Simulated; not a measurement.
# Mg (P6_3/mmc, 2 atoms in the cell) under uniaxial strain along c, part 2 of 2

Wanted: the shifts of the zone-centre modes of Mg (P6_3/mmc, 2 atoms in the cell) with strain.

DFT LDA, scalar-relativistic, plane waves, PAW; PAW set soft_1.

So far, highest optical mode at the zone centre (no LO-TO term) (cm⁻¹): step 4 (modes at rest) 261; step 6 (strain 4 %) 231.

### Step 7. Relaxation of a member: uniaxial strain of -4 % along c

The cell takes a uniaxial strain of -4 % along c. The strained length and the angles are held, while the rest of the cell and the atoms relax.

Contents of input.yaml:

```yaml
crystal:
  lattice:
    - [3.1670494353, 0.0, 0.0]
    - [-1.5835247176, 2.742745266, 0.0]
    - [0.0, 0.0, 4.8303204485]
  atoms:
    - { symbol: Mg, position: [0.3333333329, 0.6666666671, 0.25] }
    - { symbol: Mg, position: [0.6666666671, 0.3333333329, 0.75] }
kpoints:
  mp_grid: { grid: [15, 15, 8] }
hamiltonian:
  xc: lda
  pseudopotentials: { kind: paw, paw: { folder: soft_1 }, xc_functional: pbe }
scf:
  occupations: { method: methfessel_paxton, width: 0.2 }
output:
  forces: true
  stress: true
  eigenvalues: true
relax:
  adjacent_minimum: "off"
  f_tol: 0.001
  max_steps: 60
  cell: { stress_tol: 0.01, fix: [c, angles] }
```

The run is started by

```console
dft run input.yaml --threads 4 --pin off --max-ram 10240MiB --backend cpu --events-out ev --progress --plain --runs-dir out
```

It took 17 s on 4 threads of Intel Xeon at 2.50GHz (Skylake/Cascade Lake), shared host; peak memory 0.49 GiB.

Relaxation path:

| step | energy less that of the first step (eV) | largest force component (eV/Å) | pressure (GPa) | volume (Å³) |
| --- | --- | --- | --- | --- |
| 1 | 0.0000 | 0.0000 | 1.39 | 41.96 |
| 2 | -0.0001 | 0.0000 | 1.23 | 42.12 |
| 3 | -0.0001 | 0.0000 | 1.20 | 42.15 |
| 4* | -0.0001 | 0.0000 | 1.20 | 42.15 |

Relaxation steps marked * repeat the geometry before them on a plane-wave basis chosen anew for their cell, so energy and pressure can jump there.

| conventional cell, symmetrised | before | after | change |
| --- | --- | --- | --- |
| a (Å) | 3.167 | 3.174 | +0.2 % |
| b (Å) | 3.167 | 3.174 | +0.2 % |
| c (Å) | 4.830 | 4.830 | +0.0 % |
| volume (Å³/atom) | 20.98 | 21.08 | +0.5 % |

The relaxed structure:

```
Mg
1.0
     3.17438    0.00000    0.00000
    -1.58719    2.74909    0.00000
     0.00000    0.00000    4.83032
Mg
2
Direct
  0.33333 0.66667 0.25000
  0.66667 0.33333 0.75000
```

Numbers from this step:

- pressure: 1.199 GPa
- volume per atom: 21.08 Å³

The forces vanish by symmetry.

The cell grew by 0.5 % in volume.

### Step 8. Modes of this member: uniaxial strain of -4 % along c

The zone-centre modes follow for uniaxial strain of -4 % along c.

input.yaml, the sections that differ from step 7:

```yaml
crystal:
  lattice:
    - [3.1743782618, 0.0, 0.0]
    - [-1.5871891309, 2.7490922159, 0.0]
    - [0.0, 0.0, 4.8303204485]
  atoms:
    - { symbol: Mg, position: [0.3333333355, 0.6666666645, 0.25] }
    - { symbol: Mg, position: [0.6666666645, 0.3333333355, 0.75] }
output:
  eigenvalues: true
phonons:
  method: dfpt
# kpoints, hamiltonian, scf: as in step 7
# relax: removed
```

Run time: 22 s. Hardware: 4 threads; peak memory 0.71 GiB; 75 s of CPU time.

This step gave:

| Property | Result |
| --- | --- |
| sum-rule residual before enforcement | 6.54e-5 eV/Å² |
| highest optical mode at the zone centre (no LO-TO term) | 291.8 cm⁻¹ |
| lowest optical zone-centre mode | 150.0 cm⁻¹ |

Patterns of degenerate modes are one choice out of their space. Modes at Γ:

| mode | frequency (cm⁻¹) | symmetry |
| --- | --- | --- |
| 1 | 0.0 | acoustic |
| 2 | 0.0 | acoustic |
| 3 | 0.0 | acoustic |
| 4 | 150.0 | E2g |
| 5 | 150.0 | E2g |
| 6 | 291.8 | B1g |

The lowest optical mode is real, 150 cm⁻¹, and the highest lies at 291.8 cm⁻¹.

Between step 4 and this run (strain -4 %) the value for the highest optical mode at the zone centre (no LO-TO term) moves from 261 cm⁻¹ to 292 cm⁻¹ (+12 %).

### Step 9. All members side by side

The members are set side by side, also those not shown above.

Stress is positive in compression; energies are extrapolated to zero smearing, and E0 is that at rest; the edges not held and the atoms are relaxed in each cell; all runs use 15×15×8 k points and Methfessel-Paxton smearing of 0.2 eV. State of the crystal along the series:

| strain (%) | stress along the axis (GPa) | free strain along a (%) | free strain along b (%) | E - E0 (meV/atom) |
| --- | --- | --- | --- | --- |
| -4 | 3.596 | 0.816 | 0.816 | 9.189 |
| -3 | 2.651 | 0.5833 | 0.5833 | 4.942 |
| -2 | 1.653 | 0.3992 | 0.3992 | 2.046 |
| -1 | 0.7481 | 0.212 | 0.212 | 0.5014 |
| 0 | -0.001111 | 0 | 0 | 0 |
| 1 | -0.672 | -0.2193 | -0.2193 | 0.4015 |
| 2 | -1.252 | -0.4505 | -0.4505 | 1.671 |
| 3 | -1.713 | -0.7014 | -0.7014 | 3.679 |
| 4 | -2.075 | -0.9605 | -0.9605 | 6.256 |

Optical modes are counted from below at rest and tracked from member to member by their patterns, and modes that stay within 0.3 cm⁻¹ of each other stand once; labels, where given, are those at rest; the edges not held and the atoms are relaxed in each cell; all runs use 15×15×8 k points and Methfessel-Paxton smearing of 0.2 eV. Optical modes along the series:

| strain (%) | optical mode 1 E2g (cm⁻¹) | optical mode 2 B1g (cm⁻¹) |
| --- | --- | --- |
| -4 | 150 | 291.8 |
| -3 | 145.6 | 284.1 |
| -2 | 141.3 | 276.3 |
| -1 | 137.1 | 268.6 |
| 0 | 133.1 | 260.9 |
| 1 | 129.2 | 253.2 |
| 2 | 125.5 | 245.7 |
| 3 | 121.8 | 238.2 |
| 4 | 118.3 | 231 |

Value and slope at zero strain of a cubic (a lower polynomial where under five rows exist) through the rows within 2 % of rest. Slopes at rest:

| mode | frequency (cm⁻¹) | shift per percent of strain (cm⁻¹) | shift per GPa of compressive stress (cm⁻¹) |
| --- | --- | --- | --- |
| optical mode 1 E2g | 133.1 | -3.95 | 5.61 |
| optical mode 2 B1g | 260.9 | -7.65 | 10.86 |

### Step 10. Summary of results

```json
{"members": "9", "highest optical mode at the zone centre (no LO-TO term), at rest": "260.9 cm⁻¹", "Young’s modulus along c": "70.5 GPa", "optical mode 1 E2g, shift per percent": "-3.95 cm⁻¹", "optical mode 2 B1g, shift per percent": "-7.65 cm⁻¹"}
```

What this shows: The stress changes by 0.70 GPa for each percent, a Young’s modulus of 70 GPa along c. For each percent the free edge responds with -0.22 %. The fastest shift in the table of slopes is -7.7 cm⁻¹ for each percent (optical mode 2 B1g), or 10.9 cm⁻¹ for each GPa of compressive stress. For small strain, the measured shift of a line that Raman or infrared light can see, divided by its slope, estimates the stress, if the state of stress is of this kind. These are harmonic frequencies at zero temperature: anharmonic shifts, linewidths and thermal expansion are left out. With no gap, or one that is small against the smearing, the frequencies hang on the k mesh and the smearing, most of all near Kohn anomalies. The PAW files were made for PBE; the program adapts parts of them to the functional of the run, but their partial waves stay those of PBE, an approximation that was not tested in this session. Only the zone centre was solved, so an instability at another wavevector cannot show here.

[Logs are printed without paths, hosts, clocks, repeated set-up lines and the standing remarks that a program may print on its own settings, such as how far it seeks lower states.]

[Hosts, paths, dates, database ids (printed as entryN), source tags and the programs' standing remarks are cut or masked in the printed files.]
